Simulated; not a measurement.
Computed results, one entry a study.

### Electron–phonon scattering in Nb2AlC (P6_3/mmc)

The structure is hexagonal, space group P6_3/mmc (No. 194). The conventional cell has a = 3.074 Å, b = 3.074 Å, c = 13.744 Å, α = 90.00°, β = 90.00°, γ = 120.00°. Nearest to Al lie 6 Nb at 2.83 Å and 6 Al at 3.07 Å. Nearest to Nb lie 3 C at 2.16 Å and 3 Al at 2.83 Å. Nearest to C lie 6 Nb at 2.16 Å. Farther neighbours are not listed.

```
Al Nb C
1.0
     3.07428    0.00000    0.00000
    -1.53714    2.66241    0.00000
     0.00000    0.00000   13.74420
Al Nb C
2 4 2
Direct
  0.33333 0.66667 0.75000
  0.66667 0.33333 0.25000
  0.33333 0.66667 0.08926
  0.66667 0.33333 0.58926
  0.66667 0.33333 0.91074
  0.33333 0.66667 0.41074
  0.00000 0.00000 0.00000
  0.00000 0.00000 0.50000
```

| Quantity | Value |
| --- | --- |
| method | DFT LDA, scalar-relativistic, plane waves, PAW; PAW set soft_1 |
| program | unnamed code |
| settings of one run | cutoff 420 eV, 9×9×2 k-mesh, Methfessel-Paxton occupations, smearing width 0.2 eV, 24×24×8 scattering mesh, 3×3×1 q-mesh, PAW set soft 1 |
| cost | 8 runs, 29 min in all on 8 threads of Arm Neoverse V2, shared host (the runs of this entry) |
| notes | The q mesh has one point along an axis, so branches along it are rough. By the run’s own test, which takes the component that moves most, the resistivity at 300 K moves by 7 % between its two finest scattering meshes, so it is not converged. In the run quoted no mode is imaginary at the wavevectors of the 3×3×1 mesh; wavevectors off that mesh are interpolated. The q mesh has a single point along one axis, so the branches along it come from the interpolation and are rough. Only scattering by harmonic phonons counts; impurities, grain boundaries and thermal expansion are left out. |
| run | LDA, q 3×3×1, k 9×9×2, scattering 24×24×8 (scattering mesh 24×24×8) |
| coupling constant λ | 0.346 |
| log mean phonon energy ħω_log | 26.9 meV |
| states at the Fermi level | 1.78 states/eV/spin/cell |
| resistivity at 300 K | 11.5, 11.5, 55.0 μΩ cm (xx, yy, zz) |
| Drude plasma energy | 5.47, 5.47, 2.48 eV (xx, yy, zz) |
| resistivity times mean free path | 9.78, 9.78, 37.5 × 10⁻¹⁶ Ω m² (xx, yy, zz) |
| Hall coefficient at 300 K | -36, -36, -1.9 (field along x, y, z) × 10⁻¹¹ m³/C |
| change between its two finest scattering meshes | λ 17 %, resistivity at 300 K 7 % |
| time of that run | 15 min |

On the last rung that gave a resistivity at the base settings (q 3×3×1, k 9×9×2, scattering 24×24×8), Nb2AlC (P6_3/mmc) has λ = 0.35 and a phonon-limited resistivity of 26.0 μΩ cm at 300 K.

[Logs are printed without paths, hosts, clocks, repeated set-up lines and the standing remarks that a program may print on its own settings, such as how far it seeks lower states.]

[Hosts, paths, dates, database ids (printed as entryN), source tags and the programs' standing remarks are cut or masked in the printed files.]
